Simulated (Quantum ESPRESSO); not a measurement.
# TiRu (Pm-3m): the Ti K absorption edge

What does one-electron theory with a core hole give for the Ti K edge of TiRu (Pm-3m)?

Calculated with Quantum ESPRESSO 7.5; X-ray absorption near-edge structure, plane-wave PAW LDA, one-electron final states by a Lanczos continued fraction.

### 1. Set-up

The structure is cubic, space group Pm-3m (No. 221). Conventional cell: a = 3.067 Å, b = 3.067 Å, c = 3.067 Å, α = 90.00°, β = 90.00°, γ = 90.00°. Ru has 8 Ti at 2.66 Å nearest. Ti has 8 Ru at 2.66 Å nearest. Farther neighbours are not listed.

### 2. The field without a hole

The ground state comes first: it tells whether the system has a gap, which decides how the excited electron is treated.

Contents of scf.in:

```
&control
   calculation='scf', prefix='x', pseudo_dir='../pp', outdir='tmp', tprnfor=.true.
/
&system
   ibrav=0, nat=2, ntyp=2, nbnd=14
   ecutwfc=52, ecutrho=400
   occupations='smearing', smearing='mv', degauss=0.015
/
&electrons
   conv_thr=2.0e-08, electron_maxstep=120
   mixing_beta=0.5
/
ATOMIC_SPECIES
Ru 1.0 Ru.lda-spn-kjpaw.UPF
Ti3 1.0 Ti.lda-nx-kjpaw.UPF
CELL_PARAMETERS angstrom
  3.06700000 0.00000000 0.00000000
  0.00000000 3.06700000 0.00000000
  0.00000000 0.00000000 3.06700000
ATOMIC_POSITIONS crystal
Ru   0.00000000 0.00000000 0.00000000
Ti3  0.50000000 0.50000000 0.50000000
K_POINTS automatic
9 9 9 0 0 0
```

Contents of Ru.lda-spn-kjpaw.ld1.in:

```
&input
   title='Ru', zed=44., rel=1, iswitch=3, dft='PZ',
   config='[Kr] 5s2 5p0 4d6'
/
&inputp
   file_pseudopw='Ru.lda-spn-kjpaw.UPF', author='',
   lpaw=.true.,
   pseudotype=3,
   lloc=-1,
   rcloc=1.3,
   which_augfun='PSQ',
   rmatch_augfun_nc=.true.,
   nlcc=.true.,
   new_core_ps=.true.,
   rcore=1.0,
   tm=.true.,
   lgipaw_reconstruction=.true., use_paw_as_gipaw=.true.
/
6
4S  1  0  2.00  0.00  1.00  1.30  0.0
5S  2  0  2.00  0.00  1.00  1.30  0.0
4P  2  1  6.00  0.00  0.90  1.40  0.0
5P  2  1  0.00 -2.50  0.90  1.40  0.0
4D  3  2  6.00  0.00  1.10  1.70  0.0
4D  3  2  0.00  0.50  1.10  1.70  0.0
```

Contents of Ti.lda-nx-kjpaw.ld1.in:

```
&input
   title='Ti', zed=22., rel=1, iswitch=3, dft='PZ',
   config='[Ar] 4s2 4p0 3d2'
/
&inputp
   file_pseudopw='Ti.lda-nx-kjpaw.UPF', author='',
   lpaw=.true.,
   pseudotype=3,
   lloc=-1,
   rcloc=2.55,
   which_augfun='PSQ',
   rmatch_augfun_nc=.true.,
   nlcc=.true.,
   new_core_ps=.true.,
   rcore=1.3,
   tm=.true.,
   lgipaw_reconstruction=.true., use_paw_as_gipaw=.true.
/
6
4S  1  0  2.00  0.00  2.00  2.75  0.0
4S  1  0  0.00  3.00  2.00  2.75  0.0
4P  2  1  0.00  0.00  2.00  2.75  0.0
4P  2  1  0.00  3.00  2.00  2.75  0.0
3D  3  2  2.00  0.00  1.20  2.30  0.0
3D  3  2  0.00  0.30  1.20  2.30  0.0
```

Started as:

```bash
$ OMP_NUM_THREADS=1 mpirun --oversubscribe --bind-to none -np 4 pw.x -nk 4 -in scf.in > scf.out
```

What it wrote:

```text
     [... banner and references ...]
using ibrav=0 with symmetry is DISCOURAGED, use correct ibrav instead

     G-vector sticks info
     --------------------

     Using Slab Decomposition

     bravais-lattice index     =            0
     lattice parameter (alat)  =       5.7958  a.u.
     unit-cell volume          =     194.6874 (a.u.)^3
     number of atoms/cell      =            2
     number of atomic types    =            2
     number of electrons       =        20.00
     number of Kohn-Sham states=           14
     kinetic-energy cutoff     =      52.0000  Ry
     charge density cutoff     =     400.0000  Ry
     scf convergence threshold =      2.0E-08
     mixing beta               =       0.5000
     number of iterations used =            8  plain     mixing
     Exchange-correlation= SLA  PZ   NOGX NOGC
                           (   1   1   0   0   0   0   0)

     celldm(1)=   5.795790  celldm(2)=   0.000000  celldm(3)=   0.000000
     celldm(4)=   0.000000  celldm(5)=   0.000000  celldm(6)=   0.000000

     crystal axes: (cart. coord. in units of alat)
               a(1) = (   1.000000   0.000000   0.000000 )
               a(2) = (   0.000000   1.000000   0.000000 )
               a(3) = (   0.000000   0.000000   1.000000 )

     reciprocal axes: (cart. coord. in units 2 pi/alat)
               b(1) = (  1.000000  0.000000  0.000000 )
               b(2) = (  0.000000  1.000000  0.000000 )
               b(3) = (  0.000000  0.000000  1.000000 )

     PseudoPot. #1 for Ru:     Pseudo is Projector augmented-wave + core cor, Zval = 16.0

     PseudoPot. #2 for Ti:     Pseudo is Projector augmented-wave + core cor, Zval =  4.0

     atomic species   valence    mass     pseudopotential
     Ru               16.00     1.00000     Ru( 1.00)
     Ti3               4.00     1.00000     Ti( 1.00)

     48 Sym. Ops., with inversion, found

   Cartesian axes

     site n.     atom                  positions (alat units)
         1        Ru     tau(   1) = (   0.0000000   0.0000000   0.0000000  )
         2        Ti3    tau(   2) = (   0.5000000   0.5000000   0.5000000  )

     number of k points=    35  Marzari-Vanderbilt smearing, width (Ry)=  0.0150
                       cart. coord. in units 2pi/alat
        k(    1) = (   0.0000000   0.0000000   0.0000000), wk =   0.0027435
        k(    2) = (   0.0000000   0.0000000   0.1111111), wk =   0.0164609
        k(    3) = (   0.0000000   0.0000000   0.2222222), wk =   0.0164609
        k(    4) = (   0.0000000   0.0000000   0.3333333), wk =   0.0164609
        k(    5) = (   0.0000000   0.0000000   0.4444444), wk =   0.0164609
[...]
k(   33) = (   0.3333333   0.3333333   0.4444444), wk =   0.0658436
        k(   34) = (   0.3333333   0.4444444   0.4444444), wk =   0.0658436
        k(   35) = (   0.4444444   0.4444444   0.4444444), wk =   0.0219479

     Dense  grid:    26193 G-vectors     FFT dimensions: (  40,  40,  40)

     Smooth grid:     9795 G-vectors     FFT dimensions: (  27,  27,  27)

     Initial potential from superposition of free atoms

     starting charge      19.9983, renormalised to      20.0000
     Starting wfcs are   19 randomized atomic wfcs
     Checking if some PAW data can be deallocated...

     per-process dynamical memory:    41.5 Mb

     Self-consistent Calculation

     iteration #  1     ecut=    52.00 Ry     beta= 0.50
     Davidson diagonalization with overlap
     ethr =  1.00E-02,  avg # of iterations =  2.0

     total energy              =    -506.52274555 Ry
     estimated scf accuracy    <       0.32649122 Ry

     iteration #  2     ecut=    52.00 Ry     beta= 0.50
     Davidson diagonalization with overlap
     ethr =  1.63E-03,  avg # of iterations =  4.6

     total energy              =    -506.14044172 Ry
     estimated scf accuracy    <       5.99092613 Ry

     iteration #  3     ecut=    52.00 Ry     beta= 0.50
     Davidson diagonalization with overlap
     ethr =  1.63E-03,  avg # of iterations =  4.1

     total energy              =    -506.70123629 Ry
     estimated scf accuracy    <       0.04776490 Ry

     iteration #  4     ecut=    52.00 Ry     beta= 0.50
     Davidson diagonalization with overlap
     ethr =  2.39E-04,  avg # of iterations =  1.9

     total energy              =    -506.70047419 Ry
     estimated scf accuracy    <       0.02117947 Ry

     iteration #  5     ecut=    52.00 Ry     beta= 0.50
     Davidson diagonalization with overlap
     ethr =  1.06E-04,  avg # of iterations =  1.9

     total energy              =    -506.70254537 Ry
     estimated scf accuracy    <       0.00030393 Ry

[...]
total energy              =    -506.70283074 Ry
[...]
total energy              =    -506.70291885 Ry
[...]
total energy              =    -506.70293278 Ry
[...]
iteration #  9     ecut=    52.00 Ry     beta= 0.50
     Davidson diagonalization with overlap
     ethr =  5.34E-08,  avg # of iterations =  2.2

     total energy              =    -506.70293352 Ry
     estimated scf accuracy    <       0.00000136 Ry

     iteration # 10     ecut=    52.00 Ry     beta= 0.50
     Davidson diagonalization with overlap
     ethr =  6.78E-09,  avg # of iterations =  3.3

     total energy              =    -506.70293375 Ry
     estimated scf accuracy    <       0.00000120 Ry

     iteration # 11     ecut=    52.00 Ry     beta= 0.50
     Davidson diagonalization with overlap
     ethr =  5.98E-09,  avg # of iterations =  1.9

     End of self-consistent calculation

          k = 0.0000 0.0000 0.0000 (  1237 PWs)   bands (ev):

   -56.5892 -26.5773 -26.5773 -26.5773   8.7024  10.9660  10.9660  14.4418
    14.4418  14.4418  17.4209  17.4209  19.1814  19.1814

          k = 0.0000 0.0000 0.1111 (  1245 PWs)   bands (ev):

   -56.5877 -26.5960 -26.5767 -26.5767   8.9552  11.0892  11.1525  14.4039
    14.4039  14.5273  17.1924  17.5034  18.7502  18.7502

          k = 0.0000 0.0000 0.2222 (  1245 PWs)   bands (ev):

   -56.5841 -26.6431 -26.5753 -26.5753   9.6600  11.4427  11.6490  14.3205
    14.3205  14.7675  16.5779  17.7086  17.8805  17.8805

          k = 0.0000 0.0000 0.3333 (  1233 PWs)   bands (ev):

   -56.5799 -26.6963 -26.5738 -26.5738  10.6280  11.9634  12.2677  14.2495
    14.2495  15.1014  15.7704  17.0872  17.0872  17.8895

          k = 0.0000 0.0000 0.4444 (  1230 PWs)   bands (ev):

   -56.5771 -26.7308 -26.5727 -26.5727  11.4272  12.4526  12.7180  14.2208
    14.2208  15.0996  15.3819  16.6262  16.6262  17.8250

[...]
k = 0.3333 0.3333 0.4444 (  1227 PWs)   bands (ev):

   -56.5631 -26.7068 -26.6756 -26.6706  12.0519  12.6118  12.6428  13.6479
    13.6535  14.7525  16.8395  16.9731  18.2131  18.6149

          k = 0.3333 0.4444 0.4444 (  1230 PWs)   bands (ev):

   -56.5609 -26.7056 -26.7053 -26.6722  12.0754  12.5605  12.5730  13.3870
    14.7182  14.7329  16.6244  16.8329  18.4445  18.7243

          k = 0.4444 0.4444 0.4444 (  1241 PWs)   bands (ev):

   -56.5586 -26.7056 -26.7056 -26.7045  12.3617  12.5009  12.5009  14.3822
    14.3822  14.4150  16.5882  16.5882  18.7375  18.7375

     the Fermi energy is    15.8534 ev

!    total energy              =    -506.70293387 Ry
     total all-electron energy =    -10757.440275 Ry
     estimated scf accuracy    <       0.00000001 Ry
     smearing contrib. (-TS)   =       0.00032622 Ry
     internal energy E=F+TS    =    -506.70326009 Ry

     The total energy is F=E-TS. E is the sum of the following terms:
     one-electron contribution =     -62.66832919 Ry
     hartree contribution      =      44.76176010 Ry
     xc contribution           =     -49.00307793 Ry
     ewald contribution        =    -150.86687318 Ry
     one-center paw contrib.   =    -288.92673989 Ry

     convergence has been achieved in  11 iterations

     Forces acting on atoms (cartesian axes, Ry/au):

     atom    1 type  1   force =     0.00000000    0.00000000    0.00000000
     atom    2 type  2   force =     0.00000000    0.00000000    0.00000000

     Total force =     0.000000     Total SCF correction =     0.000000

     XML data file, charge density, pseudopotentials, collected wavefunctions

=------------------------------------------------------------------------------=
   JOB DONE.
=------------------------------------------------------------------------------=
```

The job ended after 5.1 s (4 MPI ranks of Arm Neoverse V1, shared host; peak memory 0.08 GiB).

Absorbing atoms carry a label of their own (element plus a letter or digit), as the spectrum program needs them as separate species.

The mesh shows no gap, so the system is treated as a metal and the core electron is put at the Fermi level (neutral cell).

### 3. Spectrum without a core hole, Ti atom 2

Without a hole the spectrum is the empty density of states of the right symmetry on the absorber, weighted by matrix elements. It needs only the small cell and serves as the baseline.

The absorber has 8 Ru at 2.66 Å and 6 Ti at 3.07 Å (cube and octahedron, as in bcc, site symmetry m-3m).

Contents of xspectra.in:

```
&input_xspectra
   calculation='xanes_dipole', edge='K'
   prefix='x', outdir='tmp', xiabs=2, xe0=15.8534
   xonly_plot=.false., x_save_file='xanes.sav'
   xniter=3000, xcheck_conv=20, xerror=0.005
   xcoordcrys=.false., xepsilon(1)=1, xepsilon(2)=0, xepsilon(3)=0
/
&plot
   xnepoint=413, xemin=-10, xemax=45, terminator=.true., cut_occ_states=.true.
   xgamma=0.4
/
&pseudos
   filecore='../Ti.wfc'
/
&cut_occ
   cut_desmooth=0.1, cut_stepl=0.05, cut_stepu=0.05, cut_ierror=1e-5
/
8 8 8 0 0 0
```

Started as:

```bash
$ OMP_NUM_THREADS=1 mpirun --oversubscribe --bind-to none -np 4 xspectra.x -nk 4 -in xspectra.in > xspectra.out
```

What it wrote:

```text
     [... banner and references ...]
Reading input_file

     calculation: xanes_dipole

     xepsilon  [cartesian coordinates]:   1.000000   0.000000   0.000000

     xonly_plot: FALSE
        => complete calculation: Lanczos + spectrum plot

     filecore (core-wavefunction file): ../Ti.wfc

     main plot parameters:
        cut_occ_states: TRUE
        gamma_mode:  constant
        -> using xgamma [eV]:  0.40
        xemin [eV]: -10.00
        xemax [eV]:  45.00
        xnepoint:  413
        xe0 [eV]:  15.853400 (energy zero read in input file)

[...]
Results of STEP 1 successfully written in x_save_file
     x_save_file name:
     ->  xanes.sav
     x_save_file version:  2

     ... End STEP 1 ...

     ... Begin STEP 2 ...

     The spectrum is calculated using the following parameters:
        xe0 [eV]:   15.8534
        the occupied states are elimintate from the spectrum
        xemin [eV]: -10.00
        xemax [eV]:  45.00
        xnepoint:  413
        constant broadening parameter [eV]:    0.400
        Core level energy [eV]:  -4966.
         (from electron binding energy of neutral atoms in X-ray data booklet)

     Cross-section successfully written in xanes.dat

     ... End STEP 2 ...

                                END JOB XSpectra
```

Run time: 18 s. Hardware: 4 MPI ranks; peak memory 0.08 GiB.

The Ti K spectrum, Ti atom 2, no core hole (energy from the energy zero of the input (xe0, at the border of filled and empty states); intensity scaled to a mean of 1 over the first 20 eV; the points at xe0, where the cut of filled states can leave a spike, are interpolated):

```
E (eV)  intensity
  -2.0       0.03
  -1.5       0.04
  -1.0       0.06
  -0.5       0.10
   0.0       0.21
   0.5       0.30
   1.0       0.35
   1.5       0.50
   2.0       0.52
   2.5       0.41
   3.0       0.33
   3.5       0.33
   4.0       0.41
   4.5       0.56
   5.0       0.63
   5.5       0.60
   6.0       0.66
   6.5       0.63
   7.0       0.71
   7.5       0.71
   8.0       0.49
   8.5       0.47
   9.0       0.54
   9.5       0.71
  10.0       0.69
  10.5       0.85
  11.0       1.26
  11.5       1.28
  12.0       1.15
  12.5       1.50
  13.0       1.69
  13.5       1.44
  14.0       1.61
  14.5       1.66
  15.0       1.47
  15.5       1.43
  16.0       1.43
  16.5       1.06
  17.0       1.31
  17.5       1.78
  18.0       1.97
  18.5       2.22
  19.0       1.68
  19.5       1.85
  20.0       1.55
  20.5       1.22
  21.0       0.97
  21.5       1.05
  22.0       1.00
  22.5       0.86
  23.0       1.00
  23.5       0.87
  24.0       0.81
  24.5       1.19
  25.0       1.45
  25.5       1.25
  26.0       1.24
  26.5       1.12
  27.0       1.06
  27.5       1.25
  28.0       1.35
  28.5       1.08
  29.0       1.03
  29.5       0.98
  30.0       0.82
  30.5       0.78
  31.0       0.94
  31.5       1.19
  32.0       1.08
```

Main maxima below 30 eV (height): 1.7 eV (0.53), 7.4 eV (0.73), 12.8 eV (1.73), 14.3 eV (1.76), 15.8 eV (1.57), 18.4 eV (2.27), 19.5 eV (1.85) and 24.8 eV (1.47). A K edge sees empty p states. The weak features of the first eV are p character mixed into the empty d bands; the main 4p edge lies above them.

### 4. Another broadening

The final state's lifetime shortens with energy, so measured features broaden above the edge; the saved Lanczos coefficients are redrawn with a width that grows.

Contents of xspectra_plot.in:

```
&input_xspectra
   calculation='xanes_dipole', edge='K'
   prefix='x', outdir='tmp', xiabs=2, xe0=15.8534
   xonly_plot=.true., x_save_file='xanes.sav'
   xniter=3000, xcheck_conv=20, xerror=0.005
   xcoordcrys=.false., xepsilon(1)=1, xepsilon(2)=0, xepsilon(3)=0
/
&plot
   xnepoint=413, xemin=-10, xemax=45, terminator=.true., cut_occ_states=.true.
   gamma_mode='variable', gamma_energy(1)=4, gamma_energy(2)=25, gamma_value(1)=0.47, gamma_value(2)=4
/
&pseudos
   filecore='../Ti.wfc'
/
&cut_occ
   cut_desmooth=0.1, cut_stepl=0.05, cut_stepu=0.05, cut_ierror=1e-5
/
8 8 8 0 0 0
```

Started as:

```bash
$ OMP_NUM_THREADS=1 xspectra.x -in xspectra_plot.in > xspectra_plot.out
```

What it wrote:

```text
     [... banner and references ...]
Reading input_file
     -------------------------------------------------------------------------

     calculation: xanes_dipole

     xonly_plot: TRUE
        => only the spectrum plot

     main plot parameters:
        cut_occ_states: TRUE
        gamma_mode:  variable
        -> first, constant up to point ( 4.00, 0.47) [eV]
        -> then, linear up to point (25.00, 4.00) [eV]
        -> finally, constant up to xemax
        xemin [eV]: -10.00
        xemax [eV]:  45.00
        xnepoint:  413
[...]
xemin [eV]: -10.00
        xemax [eV]:  45.00
        xnepoint:  413
        energy-dependent broadening parameter:
         -> first, constant up to point ( 4.00, 0.47) [eV]
         -> then, linear up to point (25.00, 4.00) [eV]
         -> finally, constant up to xemax
        Core level energy [eV]:  -4966.
         (from electron binding energy of neutral atoms in X-ray data booklet)

     Cross-section successfully written in xanes.dat

     -------------------------------------------------------------------------
                                END JOB XSpectra
     -------------------------------------------------------------------------
[key lines of the parts left out:]
Fermi level [eV]:  16.1673
```

Run time: 4.3 s. Hardware: 1 MPI rank; peak memory 0.06 GiB.

With a Lorentzian half width 0.47 eV up to 4 eV, rising linearly to 4 eV at 25 eV, the maxima are 1.9 eV (0.58), 7.1 eV (0.74) and 17.8 eV (1.52).

### 5. Reference energy of the supercell

The photon energy needs a difference of total energies, so the cell and mesh of the coming hole run are first run without a hole.

Contents of scf.in:

```
&control
   calculation='scf', prefix='x', pseudo_dir='../pp', outdir='tmp', tprnfor=.true.
/
&system
   ibrav=0, nat=16, ntyp=2, nbnd=99
   ecutwfc=52, ecutrho=400
   occupations='smearing', smearing='mv', degauss=0.015
/
&electrons
   conv_thr=1.6e-07, electron_maxstep=120
   mixing_beta=0.5
/
ATOMIC_SPECIES
Ru 1.0 Ru.lda-spn-kjpaw.UPF
Ti 1.0 Ti.lda-nx-kjpaw.UPF
CELL_PARAMETERS angstrom
  6.13400000 0.00000000 0.00000000
  0.00000000 6.13400000 0.00000000
  0.00000000 0.00000000 6.13400000
ATOMIC_POSITIONS crystal
Ru   0.00000000 0.00000000 0.00000000
Ru   0.00000000 0.00000000 0.50000000
Ru   0.00000000 0.50000000 0.00000000
Ru   0.50000000 0.00000000 0.00000000
Ru   0.00000000 0.50000000 0.50000000
Ru   0.50000000 0.00000000 0.50000000
Ru   0.50000000 0.50000000 0.00000000
Ru   0.50000000 0.50000000 0.50000000
Ti   0.25000000 0.25000000 0.25000000
Ti   0.25000000 0.25000000 0.75000000
Ti   0.25000000 0.75000000 0.25000000
Ti   0.75000000 0.25000000 0.25000000
Ti   0.25000000 0.75000000 0.75000000
Ti   0.75000000 0.25000000 0.75000000
Ti   0.75000000 0.75000000 0.25000000
Ti   0.75000000 0.75000000 0.75000000
K_POINTS automatic
4 4 4 0 0 0
```

Started as:

```bash
$ OMP_NUM_THREADS=1 mpirun --oversubscribe --bind-to none -np 4 pw.x -nk 4 -in scf.in > scf.out
```

What it wrote:

```text
     [... banner and references ...]
[banner, memory and clock lines left out]
Found identity + (  0.0000  0.0000 -0.5000) symmetry
     This is a supercell, fractional translations are disabled
     using ibrav=0 with symmetry is DISCOURAGED, use correct ibrav instead

     G-vector sticks info

     bravais-lattice index     =            0
     lattice parameter (alat)  =      11.5916  a.u.
     unit-cell volume          =    1557.4995 (a.u.)^3
[...]
atom    3 type  1   force =     0.00000000    0.00000000    0.00000000
[...]
atom   15 type  2   force =     0.00000425    0.00000425   -0.00000425
     atom   16 type  2   force =     0.00000425    0.00000425    0.00000425

     Total force =     0.000021     Total SCF correction =     0.000078
     SCF correction compared to forces is large: reduce conv_thr to get better values

     XML data file, charge density, pseudopotentials, collected wavefunctions
[key lines of the parts left out:]
!    total energy              =   -4053.62624893 Ry
the Fermi energy is    16.0407 ev
convergence has been achieved in  16 iterations
```

Elapsed: 3 min, on 4 MPI ranks; peak memory 0.42 GiB.

Reference energy: -1170899.487 eV with the cores included.

(Continued in part 2 of 4.)

[Banner, clock and machine lines of the logs are left out without a mark of their own.]

[Logs are printed without paths, hosts, clocks, repeated set-up lines and the standing remarks that a program may print on its own settings, such as how far it seeks lower states.]

[Hosts, paths, dates, database ids (printed as entryN), source tags and the programs' standing remarks are cut or masked in the printed files.]

[Lists of maxima count a maximum above −3 eV only where it reaches 4 % of the highest in the window and stands out from its surroundings by 2 % of it (1.5 % where it reaches 55 %); shoulders and weaker maxima are passed over, and of the rest the first, up to two pre-edge ones and the few strongest are named.]
